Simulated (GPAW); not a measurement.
An input for GPAW 26.7.0 (CaC2 (Immm)):

```python
import json
import numpy as np
from gpaw.mpi import world
from ase import Atoms
from gpaw import GPAW, PW, FermiDirac

atoms = Atoms(['Ca', 'C', 'C'],
    cell=[[-1.8948765550, 2.4432612300, 2.6801311800],
      [1.8948765550, -2.4432612300, 2.6801311800],
      [1.8948765550, 2.4432612300, -2.6801311800]],
    scaled_positions=[[0.0000000000, 0.0000000000, 0.0000000000],
      [0.3712390700, 0.5000000000, 0.8712390700],
      [0.6287609300, 0.5000000000, 0.1287609300]],
    pbc=(True, True, True))
calc = GPAW(mode=PW(600),
    xc='LDA',
    kpts={'size': (8, 8, 8), 'gamma': True},
    occupations=FermiDirac(0.001),
    nbands=-7,
    convergence={'density': 1e-6, 'bands': -3},
    maxiter=100,
    txt='gs.txt')
atoms.calc = calc
res = {'energy': atoms.get_potential_energy()}
kpts = calc.get_ibz_k_points()
res['kpts'] = kpts
res['eigenvalues'] = [calc.get_eigenvalues(kpt=k) for k in range(len(kpts))]
res['n_electrons'] = calc.get_number_of_electrons()
calc.write('gs.gpw')

if world.rank == 0:
    with open('result.json', 'w') as f:
        json.dump(res, f, default=lambda x: x.tolist())
```

```sh
mpirun -n 4 gpaw python run.py
```

Q: How long will it take on 4 MPI ranks of Arm Neoverse V1, shared host, and how much memory?

It took 20 s; on shared hardware allow 9.9 s to 40 s. Peak host memory was 0.68 GiB.

[Paths, hosts, dates, memory and timing lines, banners, echoed tables and standing remarks are left out of the program output.]

[Logs are printed without paths, hosts, clocks, repeated set-up lines and the standing remarks that a program may print on its own settings, such as how far it seeks lower states.]

[Runs of the session that timed out or met a known fault of the program may be left out.]

[Hosts, paths, dates, database ids (printed as entryN), source tags and the programs' standing remarks are cut or masked in the printed files.]
